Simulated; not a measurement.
## Charge state +1 of V_F in InF3 (R-3c)

Wanted: the geometry of V_F at charge +1 in InF3 (R-3c), and the states that it brings. We take a cell of 64 host atoms with 1 F taken out.

Main program and level: unnamed code; plane-wave PAW DFT, PBEsol; relaxation and single points of a defect supercell at fixed charge in a uniform background.

### Step 1. The structure

The cell holds 63 atoms: 16 In and 47 F. Cell: a = 11.500 Å, b = 11.500 Å, c = 11.500 Å, α = 55.9°, β = 55.9°, γ = 55.9°. It derives from InF3 (space group R-3c). Nearest the centre at fractional (0.313, 0.437, 0.625): In56 at 2.08 Å, In10 at 2.08 Å, F35 at 2.93 Å, F11 at 2.93 Å, F12 at 2.93 Å, F18 at 2.93 Å, F46 at 2.95 Å, F14 at 2.95 Å. The cell carries charge +1.

Coordinates:

```xyz
63
Lattice="5.3935 3.1140 9.6680 -5.3935 3.1140 9.6680 0.0000 -6.2279 9.6680" Properties=species:S:1:pos:R:3 pbc="T T T"
In    0.0000    0.0000    0.0000
In    0.0000    0.0000    7.2510
F     1.6810   -0.2024    8.4595
F    -1.0158   -1.3546    8.4595
F     0.6652   -1.5570    6.0425
F     1.0158    1.3546    6.0425
F    -1.6810    0.2024    6.0425
F    -0.6652    1.5570    8.4595
In    0.0000   -3.1140    4.8340
In    0.0000   -3.1140   12.0850
F     1.6810   -3.3163   13.2935
F    -1.0158   -4.4686   13.2935
F     0.6652   -4.6709   10.8765
F     1.0158   -1.7594   10.8765
F    -1.6810   -2.9116   10.8765
In   -2.6968    1.5570    4.8340
In   -2.6968    1.5570   12.0850
F    -1.0158    1.3546   13.2935
F    -3.7125    0.2024   13.2935
F    -2.0315    0.0000   10.8765
F    -1.6810    2.9116   10.8765
F    -4.3778    1.7594   10.8765
F    -3.3620    3.1140   13.2935
In   -2.6968   -1.5570    9.6680
In   -2.6968   -1.5570   16.9190
F    -1.0158   -1.7594   18.1275
F    -3.7125   -2.9116   18.1275
F    -2.0315   -3.1140   15.7105
F    -1.6810   -0.2024   15.7105
F    -4.3778   -1.3546   15.7105
F    -3.3620    0.0000   18.1275
In    2.6968    1.5570    4.8340
In    2.6968    1.5570   12.0850
F     4.3778    1.3546   13.2935
F     1.6810    0.2024   13.2935
F     3.3620    0.0000   10.8765
F     3.7125    2.9116   10.8765
F     1.0158    1.7594   10.8765
F     2.0315    3.1140   13.2935
In    2.6968   -1.5570    9.6680
In    2.6968   -1.5570   16.9190
F     4.3778   -1.7594   18.1275
F     1.6810   -2.9116   18.1275
F     3.3620   -3.1140   15.7105
F     3.7125   -0.2024   15.7105
F     1.0158   -1.3546   15.7105
F     2.0315    0.0000   18.1275
In    0.0000    3.1140    9.6680
In    0.0000    3.1140   16.9190
F     1.6810    2.9116   18.1275
F    -1.0158    1.7594   18.1275
F     0.6652    1.5570   15.7105
F     1.0158    4.4686   15.7105
F    -1.6810    3.3163   15.7105
F    -0.6652    4.6709   18.1275
In    0.0000    0.0000   14.5020
In    0.0000    0.0000   21.7530
F     1.6810   -0.2024   22.9615
F    -1.0158   -1.3546   22.9615
F     0.6652   -1.5570   20.5445
F     1.0158    1.3546   20.5445
F    -1.6810    0.2024   20.5445
F    -0.6652    1.5570   22.9615
```

Screening for the image-charge correction: ε∞ = (2.34, 2.34, 2.39), ε0 = (6.02, 6.02, 6.89), from a response run on this crystal (DFPT, PBEsol) at that run's own cell.

The cell's shortest repeat is 10.8 Å.

### Step 2. Relaxation, PBEsol

Random displacements of about 0.05 Å break the site symmetry at the start, so that the relaxation can reach a distorted minimum if there is one. Forces are taken at one point at (¼, ¼, ¼). The cell holds 1 electron fewer than the neutral one, with a uniform background that keeps it neutral on the whole.

Contents of qp1.relax/input.yaml:

```yaml
crystal:
  lattice:
    - [2.69676968, 1.5569807, 4.83400228]
    - [-2.69676968, 1.5569807, 4.83400228]
    - [0.0, -3.1139614, 4.83400228]
  atoms:
    - { symbol: In, position: [0.0, 0.0, 0.0] }
    - { symbol: In, position: [0.5, 0.5, 0.5] }
    - { symbol: F, position: [0.87334068, 0.25, 0.62665932] }
    - { symbol: F, position: [0.25, 0.62665932, 0.87334068] }
    - { symbol: F, position: [0.37334068, 0.12665932, 0.75] }
    - { symbol: F, position: [0.75, 0.37334068, 0.12665932] }
    - { symbol: F, position: [0.12665932, 0.75, 0.37334068] }
    - { symbol: F, position: [0.62665932, 0.87334068, 0.25] }
  supercell: [2, 2, 2]
  defects: [{ vacancy: 15 }]
total_charge: 1
basis:
  ecutwfc: 420
  xc_grid: 2
hamiltonian:
  xc: pbesol
kpoints:
  mp_grid: { grid: [1, 1, 1], shift: [0.25, 0.25, 0.25] }
scf:
  occupations: { method: fixed }
  max_iter: 80
output:
  forces: true
  charged_corrections: { epsilon: [2.34, 2.34, 2.39], static_epsilon: [6.02, 6.02, 6.89] }
relax:
  f_tol: 0.02
  max_steps: 80
  random_displacement: { amplitude: 0.05, seed: 9570 }
checkpoint:
  write: "../qp1.relax.run"
  compress: false
  write_wavefunctions: true
  write_every: 100000
```

Run with:

```bash
$ dft run input.yaml --threads 4 --pin off --max-ram 7536MiB --backend cpu --events-out ev --progress --plain --runs-dir out
```

Numbers of over 12 decimals in the logs are rounded to 6 here.

The program printed:

```text
[... repeated set-up lines and file paths are left out, and long positions are rounded to six places ...]
Engine: dft, aarch64-unknown-linux-gnu
Pseudopotentials: kind: paw
Pseudopotential: In, paw, valence charge 13, recommended cutoff 420 eV (normal), In.paw
Pseudopotential: F, paw, valence charge 7, recommended cutoff 420 eV (normal), F.paw
Functional definition: PBEsol
  exchange = pbesol_x
  correlation = pbesol_c
Crystal: 63 atoms, lattice volume = 974.261 Å³
Basis set: ecut = 420 eV, 19017 PW (Γ), exchange–correlation on 160×160×160 points (8 copies of the dense FFT grid, shifted against one another)
Bands: 331, of which v1, the nominal top of the filled ones, is band 268 counted from 1 (267 counted from 0)
Symmetry: 1 space group operations
k-points: 1
Non-local potential: In, projectors of the file, l = 0: 2, l = 1: 2, l = 2: 2, l = 3: 2
Non-local potential: F, projectors of the file, l = 0: 2, l = 1: 2, l = 2: 1
PAW form: soft (Blöchl's): semilocal exchange-correlation on the pseudo side does not see the compensation charge
PAW frozen core: In, regenerated for the run's functional, and the local potential with it (the file was generated under x = pbe(κ = 0.804, μ = 0.219515), c = pbe(β = 0.066725))
PAW frozen core: F, regenerated for the run's functional, and the local potential with it (the file was generated under x = pbe(κ = 0.804, μ = 0.219515), c = pbe(β = 0.066725))
PAW one-centre angular grid: In, 590 points (default); XC on 64 Gauss nodes
PAW one-centre angular grid: F, 110 points (default); XC on 64 Gauss nodes
Initial density: superposition of atomic densities (neutral atoms scaled as one to the charged cell's electrons: chi_scale 0, normalization atom), corrected by the library's trained network
Initial wavefunctions: pseudopotential atomic-orbital guess
Functional: x = pbesol(κ = 0.804, μ = 0.123457), c = pbesol(β = 0.046)
SCF iter   1: F=—  HF=-126054.379944 eV  |F-HF|=—  |Δ(HF+E_count)|=         —  Δρ=8.77e-3  dr2=8.91e-1  ethr=1.77e-3  ⟨swp⟩=5.0  Hψ=980  notcnv=0  defer=61
preconditioner: auto → Resta (q_TF=auto, 2.470 Å⁻¹)  ε∞=3.4  [insulator: Δε(μ)=3.205 eV  Ē_g=17.847 eV  n_scr=258 (ndim 8)  ℏωp=27.5 eV  f_vac=0.222  ε∞_Penn≈3.4]
SCF iter   2: F=—  HF=-126054.169143 eV  |F-HF|=—  |Δ(HF+E_count)|=   2.11e-1  Δρ=2.47e-3  dr2=2.15e-1  ethr=1.66e-4  ⟨swp⟩=2.0  Hψ=580  notcnv=0  defer=61
SCF iter   3: F=—  HF=-126054.118876 eV  |F-HF|=—  |Δ(HF+E_count)|=   5.03e-2  Δρ=1.60e-3  dr2=6.39e-2  ethr=4.01e-5  ⟨swp⟩=3.0  Hψ=497  notcnv=0  defer=61
SCF iter   4: F=—  HF=-126054.107438 eV  |F-HF|=—  |Δ(HF+E_count)|=   1.14e-2  Δρ=5.65e-4  dr2=3.67e-3  ethr=1.19e-5  ⟨swp⟩=3.0  Hψ=497  notcnv=0  defer=61
SCF iter   5: F=—  HF=-126054.109712 eV  |F-HF|=—  |Δ(HF+E_count)|=   2.27e-3  Δρ=4.50e-4  dr2=1.33e-3  ethr=6.85e-7  ⟨swp⟩=3.0  Hψ=602  notcnv=0  defer=61
SCF iter   6: F=—  HF=-126054.109983 eV  |F-HF|=—  |Δ(HF+E_count)|=   2.71e-4  Δρ=1.17e-4  dr2=1.31e-4  ethr=2.48e-7  ⟨swp⟩=2.0  Hψ=540  notcnv=0  defer=61
SCF iter   7: F=—  HF=-126054.110201 eV  |F-HF|=—  |Δ(HF+E_count)|=   2.18e-4  Δρ=3.40e-5  dr2=1.43e-5  ethr=2.45e-8  ⟨swp⟩=2.0  Hψ=539  notcnv=0  defer=61
SCF iter   8: F=-126054.110243 eV  HF=-126054.110244 eV  |F-HF|=3.87e-7  |Δ(HF+E_count)|=   4.24e-5  Δρ=3.28e-5  dr2=6.76e-6  ethr=1.87e-9  ⟨swp⟩=4.0  Hψ=926  notcnv=0
SCF 1 converged in 8 iterations: F = -126054.110243 eV  dr2 = 6.76e-6
  greatest PAW one-centre occupation: 0.993 electrons in one spin orbital (limit 2), on the In atom at site 15 (counted from 0), in its partial waves of l = 2
relax step   1: F+E_penalty+E_count = -126054.11024324 eV  Δ(F+E_penalty+E_count) = +0.000e0 eV  max|allowed force component| = 2.010e0 eV/Å  Δτ_max = 0.0000 Å  (8 SCF iters, dr2 threshold 1.00e-5 eV, accepted)
[... the SCF cycles and remarks between the steps are left out from here to the last step ...]
relax step   2: F+E_penalty+E_count = -126055.58392562 eV  Δ(F+E_penalty+E_count) = -1.474e0 eV  max|allowed force component| = 6.775e-1 eV/Å  Δτ_max = 0.1996 Å  (7 SCF iters, dr2 threshold 1.00e-4 eV, accepted)
relax step   3: F+E_penalty+E_count = -126055.85545370 eV  Δ(F+E_penalty+E_count) = -2.715e-1 eV  max|allowed force component| = 5.030e-1 eV/Å  Δτ_max = 0.2000 Å  (7 SCF iters, dr2 threshold 2.87e-5 eV, accepted)
relax step   4: F+E_penalty+E_count = -126055.97172463 eV  Δ(F+E_penalty+E_count) = -1.163e-1 eV  max|allowed force component| = 4.920e-2 eV/Å  Δτ_max = 0.1436 Å  (6 SCF iters, dr2 threshold 2.88e-5 eV, accepted)
relax step   5: F+E_penalty+E_count = -126055.97393836 eV  Δ(F+E_penalty+E_count) = -2.214e-3 eV  max|allowed force component| = 2.787e-2 eV/Å  Δτ_max = 0.0313 Å  (8 SCF iters, accepted)
SCF iter   1: F=—  HF=-126055.976347 eV  |F-HF|=—  |Δ(HF+E_count)|=         —  Δρ=1.04e-3  dr2=4.00e-3  ethr=7.03e-6  ⟨swp⟩=5.0  Hψ=738  notcnv=0  defer=61
SCF iter   2: F=—  HF=-126055.975046 eV  |F-HF|=—  |Δ(HF+E_count)|=   1.30e-3  Δρ=4.33e-4  dr2=5.28e-4  ethr=7.46e-7  ⟨swp⟩=2.0  Hψ=435  notcnv=0  defer=61
SCF iter   3: F=—  HF=-126055.974952 eV  |F-HF|=—  |Δ(HF+E_count)|=   9.41e-5  Δρ=8.08e-5  dr2=2.16e-5  ethr=9.86e-8  ⟨swp⟩=2.0  Hψ=504  notcnv=0  defer=55
SCF iter   4: F=—  HF=-126055.974619 eV  |F-HF|=—  |Δ(HF+E_count)|=   3.33e-4  Δρ=3.67e-5  dr2=7.79e-6  ethr=4.03e-9  ⟨swp⟩=2.0  Hψ=544  notcnv=0  defer=55
SCF iter   5: F=—  HF=-126055.974620 eV  |F-HF|=—  |Δ(HF+E_count)|=   6.22e-7  Δρ=6.72e-6  dr2=5.76e-7  ethr=1.45e-9  ⟨swp⟩=2.0  Hψ=544  notcnv=0  defer=55
SCF iter   6: F=—  HF=-126055.974620 eV  |F-HF|=—  |Δ(HF+E_count)|=   2.94e-7  Δρ=4.74e-6  dr2=1.49e-7  ethr=1.87e-11  ⟨swp⟩=4.0  Hψ=1084  notcnv=0
SCF iter   7: F=-126055.974620 eV  HF=-126055.974620 eV  |F-HF|=1.27e-8  |Δ(HF+E_count)|=   9.63e-9  Δρ=1.64e-6  dr2=2.12e-8  ethr=1.87e-11  ⟨swp⟩=4.0  Hψ=891  notcnv=0
SCF 6 converged in 7 iterations: F = -126055.974620 eV  dr2 = 2.12e-8
relax step   6: F+E_penalty+E_count = -126055.97462012 eV  Δ(F+E_penalty+E_count) = -6.818e-4 eV  max|allowed force component| = 2.285e-3 eV/Å  Δτ_max = 0.0118 Å  (7 SCF iters, accepted)
NSCF: frozen V_eff on 1 k-points
the band table was solved once a step of the walk had ended and its energy, with any forces and stress, was formed, with the checks that follow a solve (1362 applications of the Hamiltonian). They found nothing against the state; [...]
SCF converged after 7 iterations
Free energy (F): -126055.974620 eV
Harris-Foulkes:  -126055.974620 eV  (|F-HF|=1.27e-8)
Internal energy: -126055.974620 eV  (E = F + TS)
E sigma→0 (E₀):  -126055.974620 eV
Fermi energy:    0.882090 eV
--- Per-component energies (eV) ---
  E_band       = -3422.508151
  E_kinetic    = 13582.986930
  E_local      = -53184.507534  (includes V_loc(G=0)·N_el)
  E_nonlocal   = 9454.296120
  E_hartree    = 20567.675184
  E_xc         = -7033.703642
  E_vxc        = -6270.163648  (∫ρ·V_xc dr)
  E_paw        = -74581.750712  (= ΣΔE_a)
  E_vpaw       = -8140.564841  (= ΣTr[D̂ρ^β])
  E_aug_tail   = 0.096081  (compensation charges beyond the density's cutoff)
  E_ewald      = -34866.836289
  E_core_change = 5.769244  (= ΣΔE_core)
  E_smearing   = -0.000000  (= −TS)
  E_closure    = 0.000000  (closes the sum)
  E_deformation_potential = 11.154315  (in the stress; not in F)
  Σ components = -126055.974620   (vs F -126055.974620, Δ=0.00e0)
--- Forces (eV/Å), atoms counted from 1 ---
  atom   1  In    -0.00019027     0.00152426     0.00202820
  atom   2  In     0.00178166     0.00042286     0.00026414
  [... 7 atoms left out ...]
  atom  10  In     0.00006528     0.00136898     0.00131638
  atom  11  F      0.00052367    -0.00101235    -0.00088728
  atom  12  F     -0.00088882    -0.00076388     0.00073898
  [... 1 atom left out ...]
  atom  14  F      0.00064360    -0.00129189    -0.00132705
  atom  15  F      0.00008232     0.00063535    -0.00007455
  [... 2 atoms left out ...]
  atom  18  F     -0.00061064     0.00093681    -0.00046817
  [... 10 atoms left out ...]
  atom  29  F     -0.00035767    -0.00034624    -0.00017552
  [... 5 atoms left out ...]
  atom  35  F      0.00007843     0.00087200     0.00081999
  [... 10 atoms left out ...]
  atom  46  F      0.00106000     0.00144198     0.00139276
  [... 9 atoms left out ...]
  atom  56  In    -0.00006184    -0.00217004    -0.00108686
  [... 7 atoms left out ...]
  max |Σ_I F_I| component: 1.00e-5 eV/Å
--- Charged-cell corrections in eV (Makov–Payne, q = +1.000 e, ε = [6.020, 6.020, 6.890]) ---
  F (periodic)     = -126055.974620  (uncorrected; the corrections below are reported, never added to it)
  E_corr1          = +0.333087  (monopole, q²α_M/2ε̄L, of the cell on which ε is isotropic)
  F Makov-Payne    = -126055.641533  (F + E_corr1; no measured alignment; for a localised charge, not one spread in a band: unchecked)
  no potential alignment in this run, which stands beside a crystal: run the host's input off dft write-host-input, and read the two finished runs by dft place-levels (neither reads a slab, a wire or a sheet, whose cell leaves a vacuum)
--- Band table (eV) ---
  k-point 0: bands = ["-19.5418", "-19.5055", "-19.3262", "-19.2809", [... 323 left out ...] "14.5125", "14.5516", "14.6500", "14.7665"]
--- Relaxed structure (6 steps of the walk, 6 accepted, 0 SCFs on fresh bases) ---
  F+E_penalty+E_count = -126055.97462012 eV   max|allowed force component| = 2.285e-3 eV/Å
  atoms:
    - { symbol: In, position: [-0.007092, -0.006682, 0.008452] }
    - { symbol: In, position: [0.247464, 0.252006, 0.250692] }
    [... 7 atoms left out ...]
    - { symbol: In, position: [0.240881, 0.220758, 0.769706] }
    - { symbol: F, position: [0.428818, 0.137774, 0.813288] }
    - { symbol: F, position: [0.130259, 0.320893, 0.922899] }
    [... 1 atom left out ...]
    - { symbol: F, position: [0.374182, 0.184732, 0.570398] }
    - { symbol: F, position: [0.074263, 0.376320, 0.682700] }
    [... 2 atoms left out ...]
    - { symbol: F, position: [0.428454, 0.619123, 0.328209] }
    [... 10 atoms left out ...]
    - { symbol: F, position: [0.373121, 0.675107, 0.568372] }
    [... 5 atoms left out ...]
    - { symbol: F, position: [0.611673, 0.320551, 0.437775] }
    [... 10 atoms left out ...]
    - { symbol: F, position: [0.564634, 0.375234, 0.680676] }
    [... 9 atoms left out ...]
    - { symbol: In, position: [0.528665, 0.508507, 0.481333] }
    [... 7 atoms left out ...]
```

The job ended after 1.7 min (4 threads of Arm Neoverse V1, shared host; peak memory 2.1 GiB; 6.6 min of CPU time).

The steps of the relaxation:

```csv
step,energy less that of the first step (eV),largest force component (eV/Å)
1,0.0000,2.0098
2,-1.4737,0.6775
3,-1.7452,0.5030
4,-1.8615,0.0492
5,-1.8637,0.0279
6,-1.8644,0.0023
```

The atoms that moved most (Å, from the sites as typed, ahead of the random displacement, the mean shift of all atoms taken out):

```csv
atom,dx,dy,dz,length
In56,0.113,0.237,0.180,0.318
In10,0.113,-0.237,-0.180,0.318
F52,0.225,0.153,0.110,0.293
F13,0.225,-0.153,-0.110,0.293
F55,-0.192,0.000,0.000,0.192
F50,-0.033,0.087,0.094,0.133
F27,-0.033,-0.087,-0.094,0.132
F18,-0.009,-0.131,0.008,0.132
```

The largest force component ends at 0.0023 eV/Å, within the tolerance of 0.02 eV/Å. The energy fell by 1.86 eV, counted from the randomly displaced start.

The atoms nearest to the centre after the run:

```csv
atom,distance (Å)
In56,2.393
In10,2.401
F18,2.799
F12,2.809
F35,2.829
F29,2.833
F11,2.835
F15,2.839
```

[end of part 1 of 2]

[Logs are printed without paths, hosts, clocks, repeated set-up lines and the standing remarks that a program may print on its own settings, such as how far it seeks lower states.]

[Hosts, paths, dates, database ids (printed as entryN), source tags and the programs' standing remarks are cut or masked in the printed files.]

[A defect's name tells the site on which it was built; relaxed atoms can leave that site.]

[For some hosts the program warned that the k-mesh of the response run may be too coarse for force constants and the static dielectric constant; such warnings are not shown here.]
